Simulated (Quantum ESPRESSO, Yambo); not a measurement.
# A GW chain in Yambo: CuCl (Nantokite), part 2 of 3

Wanted: ground state, empty states, screening and self-energy for CuCl (Nantokite).

Quantum ESPRESSO 7.5 and Yambo 5.3.0; PBE and many-body steps on it, plane waves. Known limits of the many-body steps: not at the basis limit; d shell near the gap, gap tends to lie low; coarse k mesh.

So far. Step 2 (Ground state): The gap is direct, at Γ. Step 3 (Bands along the symmetry lines): The gap is 0.533 eV, as in the run before at this level.

The database entry behind the starting cell differs from later determinations by our own check (0.1 to 0.3 % short, probably kX units), so it need not match the best structure at ambient conditions.

In doubt: a PseudoDojo file used here is known to give poor structures and forces, which bears on pressures, cells, forces and phonons.

### 4. Empty states on the mesh, 6×6×6 mesh, 177 bands

Level of this step: DFT, PBE, plane waves, norm-conserving pseudopotentials (Quantum ESPRESSO).

The sums over transitions need many empty states on a uniform mesh; this step solves for them.

The input, pw.in:

```
&control
  calculation = 'nscf'
  prefix = 'x'
  outdir = 'o'
  pseudo_dir = 'pseudo'
/
&system
  ibrav = 0
  nat = 2
  ntyp = 2
  ecutwfc = 84.0
  nbnd = 177
  force_symmorphic = .true.
/
&electrons
  conv_thr = 1e-9
  electron_maxstep = 80
  diago_full_acc = .true.
  diago_thr_init = 5e-6
/
ATOMIC_SPECIES
  Cu 63.546 Cu.upf
  Cl 35.45 Cl.upf
CELL_PARAMETERS angstrom
  -0.0000000000 2.7028500000 2.7028500000
  2.7028500000 -0.0000000000 2.7028500000
  2.7028500000 2.7028500000 -0.0000000000
ATOMIC_POSITIONS crystal
  Cu 0.0000000000 0.0000000000 0.0000000000
  Cl 0.2500000000 0.2500000000 0.2500000000
K_POINTS automatic
  6 6 6 0 0 0
```

On the command line:

```console
$ OMP_NUM_THREADS=1 mpirun -n 4 pw.x -nk 4 -in pw.in > pw.out
```

The program printed:

```text
[banner, memory and clock lines left out]
Program PWSCF v.7.5 starts

     Atomic positions and unit cell read from directory:
     o/x.save/

     Message from routine setup:
     using ibrav=0 with symmetry is DISCOURAGED, use correct ibrav instead

     G-vector sticks info

     bravais-lattice index     =            0
     lattice parameter (alat)  =       7.2233  a.u.
     unit-cell volume          =     266.4971 (a.u.)^3
     number of atoms/cell      =            2
     number of atomic types    =            2
     number of electrons       =        26.00
     number of Kohn-Sham states=          177
     kinetic-energy cutoff     =      84.0000  Ry
     charge density cutoff     =     336.0000  Ry
     Exchange-correlation= PBE
                           (   1   4   3   4   0   0   0)

     celldm(1)=   7.223303  celldm(2)=   0.000000  celldm(3)=   0.000000
     celldm(4)=   0.000000  celldm(5)=   0.000000  celldm(6)=   0.000000

     crystal axes: (cart. coord. in units of alat)
               a(1) = (  -0.000000   0.707107   0.707107 )
               a(2) = (   0.707107  -0.000000   0.707107 )
               a(3) = (   0.707107   0.707107  -0.000000 )

     reciprocal axes: (cart. coord. in units 2 pi/alat)
               b(1) = ( -0.707107  0.707107  0.707107 )
               b(2) = (  0.707107 -0.707107  0.707107 )
               b(3) = (  0.707107  0.707107 -0.707107 )
     Pseudo is Norm-conserving + core correction, Zval = 19.0
     Generated using ONCVPSP code by D. R. Hamann
     Using radial grid of 1492 points,  6 beta functions with:
     Pseudo is Norm-conserving + core correction, Zval =  7.0
     Generated using ONCVPSP code by D. R. Hamann
     Using radial grid of 1028 points,  6 beta functions with:
     Cu               19.00    63.54600     Cu( 1.00)
     Cl                7.00    35.45000     Cl( 1.00)

     24 Sym. Ops. (no inversion) found

   Cartesian axes

     site n.     atom                  positions (alat units)
         1        Cu     tau(   1) = (   0.0000000   0.0000000   0.0000000  )
         2        Cl     tau(   2) = (   0.3535534   0.3535534   0.3535534  )

     number of k points=    16
                       cart. coord. in units 2pi/alat
        k(    1) = (   0.0000000   0.0000000   0.0000000), wk =   0.0092593
        k(    2) = (   0.1178511   0.1178511  -0.1178511), wk =   0.0740741
        k(    3) = (   0.2357023   0.2357023  -0.2357023), wk =   0.0740741
[...]
[... 4 further rows ...]
        k(   15) = (  -0.1178511  -0.3535534   0.5892557), wk =   0.2222222
        k(   16) = (  -0.7071068   0.2357023   0.0000000), wk =   0.1111111

     Dense  grid:    27725 G-vectors     FFT dimensions: (  45,  45,  45)

     The potential is recalculated from file :
     o/x.save/charge-density

     Starting wfcs are   14 randomized atomic wfcs +  163 random wfcs

     Band Structure Calculation

     End of band structure calculation

          k = 0.0000 0.0000 0.0000 (  3479 PWs)   bands (ev):

  -103.4665 -60.9046 -60.9046 -60.9046  -9.4411   2.6623   2.6623   2.6623
     6.1266   6.1266   7.6222   7.6222   7.6222   8.1554  14.2633  14.2633
    14.2633  19.0394  19.0394  20.3559  22.1979  22.1979  22.1979  24.8754
[...]
[... 11 further rows ...]
[...]
144.9330

          k = 0.1179 0.1179-0.1179 (  3482 PWs)   bands (ev):

[...]
[... 11 further rows ...]
[...]
148.2571

          k = 0.2357 0.2357-0.2357 (  3464 PWs)   bands (ev):

[...]
76.1280  76.1280  77.3515  79.5155  79.5155  81.8977  82.3867  82.7706
     [... 11 further rows ...]
   145.6061 145.6061 146.7313 146.7313 148.4076 149.3230 149.3230 149.7987
   149.9376

          k =-0.3536-0.3536 0.3536 (  3444 PWs)   bands (ev):

     [... further k-points ...]

     highest occupied, lowest unoccupied level (ev):     7.6222    8.1554

     XML data file, pseudopotentials, collected wavefunctions
```

The job ended after 29 s (4 MPI ranks of Arm Neoverse V1, shared host; peak memory 0.41 GiB; 1.9 min of CPU time).

Numbers from this step:

- gap: 0.5333 eV
- k of the valence top: 0, 0, 0
- k of the conduction bottom: 0, 0, 0
- least direct gap: 0.5333 eV
- k points computed: 16
- lowest point of the top converged band, above the valence top: 137.3108 eV

On this mesh the gap is 0.533 eV.

### 5. Conversion and set-up

This step: Yambo 5.3.0; conversion and set-up on PBE, plane waves, norm-conserving pseudopotentials.

The states are converted to the many-body program's format and the q mesh is built.

On the command line:

```console
$ (cd o/x.save; p2y > p2y.log; mv SAVE ../..); yambo > setup.log
```

The program printed:

```text
 Yambo, version 5.3.0

 [02] CORE Variables Setup
 =========================

  [02.01] Unit cells
  ==================

  Cell kind             :  FCC
  Atoms in the cell     :  Cu  Cl
  number of Cu atoms    :  1
  number of Cl atoms    :  1

  List of atomic masses
  Mass of Cu    :  63.54600
  Mass of Cl    :  35.45000

  List of atomic coordinates    : [cc]
  Cu1       :  0.000000  0.000000  0.000000  order 1
  Cl1       :  2.553823  2.553823  2.553823  order 2

  Alat factors          :  5.107646  5.107646  5.107646 [a.u.]
  Direct lattice volume :  266.4971 [a.u.]
  Direct lattice vectors:  A[ 1 ]  A[ 2 ]  A[ 3 ]
   A[ 1 ]: -0.000000  1.000000  1.000000  [iru]
  -0.000000  5.107646  5.107646  [cc]
   A[ 2 ]:  1.000000 -0.000000  1.000000  [iru]
   5.107646 -0.000000  5.107646  [cc]
   A[ 3 ]:  1.000000  1.000000 -0.000000  [iru]
   5.107646  5.107646 -0.000000  [cc]

  Recip. lattice volume :  0.930780 [a.u.]
  Recip. lattice vectors:  B[ 1 ]  B[ 2 ]  B[ 3 ]
   B[ 1 ]: -0.500000  0.500000  0.500000  [iku]
  -0.615076  0.615076  0.615076  [cc]
   B[ 2 ]:  0.500000 -0.500000  0.500000  [iku]
   0.615076 -0.615076  0.615076  [cc]
   B[ 3 ]:  0.500000  0.500000 -0.500000  [iku]
   0.615076  0.615076 -0.615076  [cc]

  [02.02] Symmetries
  ==================

  Inversion symmetry    : yes
  Spatial inversion     : no
  Inversion index       :  25
  K-space Time-reversal : yes
  Magnetic symmetries   : no
  Time-reversal derived K-space symmetries:   25   48
  Group table correct   : yes
  Symmetries units      :  [cc]

   [S  1]:   1.0000      0.16747E-16  0.16747E-16  0.16747E-16   1.0000     -0.16747E-16 -0.16747E-16 -0.16747E-16   1.0000
   [S  2]:  -1.0000     -0.16747E-16  0.16747E-16 -0.16747E-16  -1.0000     -0.16747E-16  0.16747E-16  0.16747E-16   1.0000
   [S  3]:  -1.0000      0.16747E-16 -0.16747E-16 -0.16747E-16   1.0000      0.16747E-16  0.16747E-16 -0.16747E-16  -1.0000
[...]
[S  9]:  0.16747E-16   1.0000      0.16747E-16 -0.16747E-16  0.16747E-16   1.0000       1.0000     -0.16747E-16 -0.16747E-16
   [S 10]:  0.16747E-16  -1.0000     -0.16747E-16 -0.16747E-16 -0.16747E-16  -1.0000       1.0000      0.16747E-16  0.16747E-16
     [... 36 further rows ...]
   [S*47]:   1.0000      0.16747E-16 -0.16747E-16  0.16747E-16 -0.16747E-16  -1.0000     -0.16747E-16   1.0000      0.16747E-16
   [S*48]:   1.0000     -0.16747E-16  0.16747E-16  0.16747E-16  0.16747E-16   1.0000     -0.16747E-16  -1.0000     -0.16747E-16

  [02.03] Reciprocal space
  ========================

  nG shells         :  299
  nG charge         :  27725
  nG WFs            :   4425
  nC WFs            :   3490
  G-vecs. in first 29 shells:  [ Number ]
     1    9   15   27   51   59   65   89  113
    137   169   181   229   259   283   307   331   339
    387   411   459   531   537   561   609   645   701
    725   749
  ...
  Shell energy in first 29 shells:  [ mHa ]
[...]
==============================

  [X] === General ===
  [X] Electronic Temperature                        :  0.000000  0.000000 [eV K]
  [X] Bosonic    Temperature                        :  0.000000  0.000000 [eV K]
  [X] Finite Temperature mode                       : no
  [X] El. density                                   :  0.65838E+24 [cm-3]
  [X] Fermi Level                                   :  7.622151 [eV]

  [X] === Gaps and Widths ===
  [X] Conduction Band Min                           :  0.533284 [eV]
  [X] Valence Band Max                              :  0.000000 [eV]
  [X] Filled Bands                                  :  13
  [X] Empty Bands                                   :   14  177
  [X] Direct Gap                                    :  0.533284 [eV]
  [X] Direct Gap localized at k                     :  1
  [X] Indirect Gap                                  :  0.533284 [eV]
  [X] Indirect Gap between kpts                     :  1  1
  [X] Last valence band width                       :  1.105528 [eV]
  [X] 1st conduction band width                     :  4.166301 [eV]

  E @ K [ 1]:  [eV]
  -111.0886  -68.5267  -68.5267  -68.5267  -17.0633   -4.9599   -4.9599   -4.9599
   -1.49559     -1.49559    -0.178493E-8 -0.177651E-8   0.00000     0.533284      6.64119      6.64119
    6.64119  11.41728  11.41728  12.73378  14.57570  14.57570  14.57570  17.25328
[...]
occ @ K [ 1]
[...]
E @ K [ 2]:  [eV]
[...]
occ @ K [ 2]
[...]
E @ K [ 3]:  [eV]
[...]
occ @ K [ 3]
[...]
E @ K [ 8]:  [eV]
[...]
occ @ K [ 8]
[...]
E @ K [ 9]:  [eV]
[...]
occ @ K [ 9]
[...]
E @ K [10]:  [eV]
[...]
occ @ K [10]
[...]
E @ K [11]:  [eV]
[...]
occ @ K [11]
[...]
E @ K [12]:  [eV]
[...]
occ @ K [12]
[...]
E @ K [13]:  [eV]
[...]
occ @ K [13]
[...]
E @ K [14]:  [eV]
[...]
occ @ K [14]
[...]
E @ K [15]:  [eV]
[...]
occ @ K [15]
[...]
E @ K [16]:  [eV]
[...]
occ @ K [16]
[...]
0.000000  0.000000  0.000000  0.000000  0.000000  0.000000  0.000000  0.000000
   0.000000  0.000000  0.000000  0.000000  0.000000  0.000000  0.000000  0.000000

 [03] Transferred momenta grid and indexing
 ==========================================

 IBZ Q-points                                      :  16
 BZ  Q-points                                      :  216

 K/Q-points units:
 rlu = crystal or reduced units; cc = cartesian coordinates; iku = interal k-units

 Q [ 1]         [rlu]:  0.000000  0.000000  0.000000
 Q [ 2]         [rlu]: -0.24530E-16 -0.24530E-16  0.16667
 Q [ 3]         [rlu]: -0.49061E-16 -0.49061E-16  0.33333
[...]
Q [ 8]         [rlu]:  0.76942E-17  0.16667     -0.33333
 Q [ 9]         [rlu]:  0.49061E-16  0.16667     -0.16667
 Q [10]         [rlu]: -0.63549E-17  0.33333      0.33333
     [... 4 further rows ...]
 Q [15]         [rlu]:  0.166667  0.333333 -0.333333
 Q [16]         [rlu]:  0.166667 -0.500000 -0.333333

  [03.01] X indexes
  =================

   [03.01.01] Sigma indexes
   ========================

 [06] Game Over & Game summary
```

Hardware: 1 MPI rank.

[end of part 2 of 3]

[Paths, hosts, dates, memory and timing lines, banners, echoed tables and standing remarks are left out of the program output.]

[Logs are printed without paths, hosts, clocks, repeated set-up lines and the standing remarks that a program may print on its own settings, such as how far it seeks lower states.]

[Runs of the session that timed out or met a known fault of the program may be left out.]

[Hosts, paths, dates, database ids (printed as entryN), source tags and the programs' standing remarks are cut or masked in the printed files.]
